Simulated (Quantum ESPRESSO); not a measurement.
# O K edge of AlHO2 (delta-AlOOH, Pmn2_1): cell size and cost

How large a supercell does the O K edge of AlHO2 (delta-AlOOH, Pmn2_1) need, and what does it cost? The absorber has 1 H at 1.05 Å, 2 Al at 1.96 Å and 1 Al at 2.03 Å (distorted tetrahedral, site symmetry m).

The runs were made apart and are set side by side; the one with the holes farthest apart serves as the reference. All curves get a further Gaussian of 1.5 eV full width, so that line shapes and meshes matter less.

## 1. Cost and result by level

| run | hole distance (Å) | k mesh | core time | raw zero (eV) | zero less the added terms (eV) | r.m.s. from the reference after the best shift (%) |
| --- | --- | --- | --- | --- | --- | --- |
| XSpectra LDA, 16 atoms | 5.1 | 5×5×5 | 14 min | 538.1 | 529.2 | 7 |
| XSpectra LDA, 32 atoms | 6.3 | 4×4×4 | 34 min | 538.5 | 529.6 | - |

Times are from shared hosts. The zero: total-energy differences plus the lowest empty eigenvalue of the charged cell, less 8.8 eV, the free-atom term for the hole's spin; LDA puts this hole about 4 eV below PBE, itself good to a few eV.

```csv
E (eV),"XSpectra LDA, 16 atoms","XSpectra LDA, 32 atoms"
-2.00,0.07,0.07
-1.25,0.09,0.10
-0.50,0.12,0.14
0.25,0.19,0.24
1.00,0.35,0.48
1.75,0.67,1.05
2.50,1.34,2.12
3.25,2.35,3.00
4.00,2.94,2.92
4.75,2.60,2.41
5.50,2.13,2.05
6.25,2.07,1.88
7.00,2.07,1.69
7.75,1.78,1.35
8.50,1.31,1.00
9.25,0.93,0.75
10.00,0.69,0.58
10.75,0.53,0.45
11.50,0.43,0.37
12.25,0.36,0.33
13.00,0.35,0.34
13.75,0.36,0.36
14.50,0.37,0.37
15.25,0.38,0.38
16.00,0.40,0.40
16.75,0.41,0.41
17.50,0.42,0.43
18.25,0.44,0.45
19.00,0.45,0.46
19.75,0.46,0.47
20.50,0.47,0.48
21.25,0.48,0.48
22.00,0.49,0.48
22.75,0.48,0.46
23.50,0.46,0.43
24.25,0.43,0.40
25.00,0.41,0.39
25.75,0.41,0.40
26.50,0.41,0.41
27.25,0.42,0.42
28.00,0.43,0.44
28.75,0.44,0.45
29.50,0.46,0.47
30.25,0.48,0.50
31.00,0.50,0.51
31.75,0.51,0.52
```

## 2. Reading

The smallest cell differs from the reference by 7 % r.m.s. after a shift of 0.6 eV at 0.41 of its cost, so it already gives the shape. Its highest intensity below 16 eV lies at 4.1 eV against 3.5 eV. Whether the reference itself is converged wasn't tested.

 Lifetime broadening is put in by hand, and intensities beyond about 20 eV depend on it. All cells keep the holes under 6.5 Å apart, so shapes are probably not fully converged. AlHO2 (delta-AlOOH, Pmn2_1) and AlHO2 (delta-AlOOH, Pmn2_1) have several inequivalent sites of the absorber; only the listed one is shown, while a measurement adds them all. The structures are entries of the Crystallography Open Database, used as given.

Source: calculation with Quantum ESPRESSO.

Measured cost of this study's runs, whether or not they are used above (LDA, AlHO2), on shared hosts:

| program | run | atoms | k-mesh | cutoff | core hole | hardware | wall time |
| --- | --- | --- | --- | --- | --- | --- | --- |
| Quantum ESPRESSO's pw.x | SCF | 8 | 9×6×6 | 50 Ry | – | 4 MPI ranks of Arm Neoverse V1 | 31 s |
| Quantum ESPRESSO's pw.x | SCF | 32 | 4×4×4 | 50 Ry | – | 4 MPI ranks of Arm Neoverse V1 | 4.3 min |
| Quantum ESPRESSO's ld1.x | pseudopotential | 32 | – | – | FCH | 1 thread of Arm Neoverse V1 | 0.65 s |
| Quantum ESPRESSO's pw.x | SCF | 32 | 4×4×4 | 50 Ry | FCH | 4 MPI ranks of Arm Neoverse V1 | 3.3 min |
| Quantum ESPRESSO's xspectra.x | absorption spectrum | 32 | 4×4×4 | 50 Ry | FCH | 4 MPI ranks of Arm Neoverse V1 | 5.1 min |
| Quantum ESPRESSO's pw.x | SCF | 32 | 4×4×4 | 50 Ry | XCH | 4 MPI ranks of Arm Neoverse V1 | 4.3 min |
| Quantum ESPRESSO's pw.x | SCF | 8 | 9×6×6 | 50 Ry | – | 4 MPI ranks of Arm Neoverse V2 | 27 s |
| Quantum ESPRESSO's pw.x | SCF | 16 | 4×4×4 | 50 Ry | – | 4 MPI ranks of Arm Neoverse V2 | 45 s |
| Quantum ESPRESSO's ld1.x | pseudopotential | 16 | – | – | FCH | 1 thread of Arm Neoverse V2 | 0.61 s |
| Quantum ESPRESSO's pw.x | SCF | 16 | 4×4×4 | 50 Ry | FCH | 4 MPI ranks of Arm Neoverse V2 | 50 s |
| Quantum ESPRESSO's xspectra.x | absorption spectrum | 16 | 5×5×5 | 50 Ry | FCH | 4 MPI ranks of Arm Neoverse V2 | 2.6 min |
| Quantum ESPRESSO's pw.x | SCF | 16 | 4×4×4 | 50 Ry | XCH | 4 MPI ranks of Arm Neoverse V2 | 40 s |

Each time is that of one step. Some steps read the files of earlier runs, which need not all be listed here.

[Logs are printed without paths, hosts, clocks, repeated set-up lines and the standing remarks that a program may print on its own settings, such as how far it seeks lower states.]

[Hosts, paths, dates, database ids (printed as entryN), source tags and the programs' standing remarks are cut or masked in the printed files.]

[This study's Quantum ESPRESSO runs used version 7.5.]
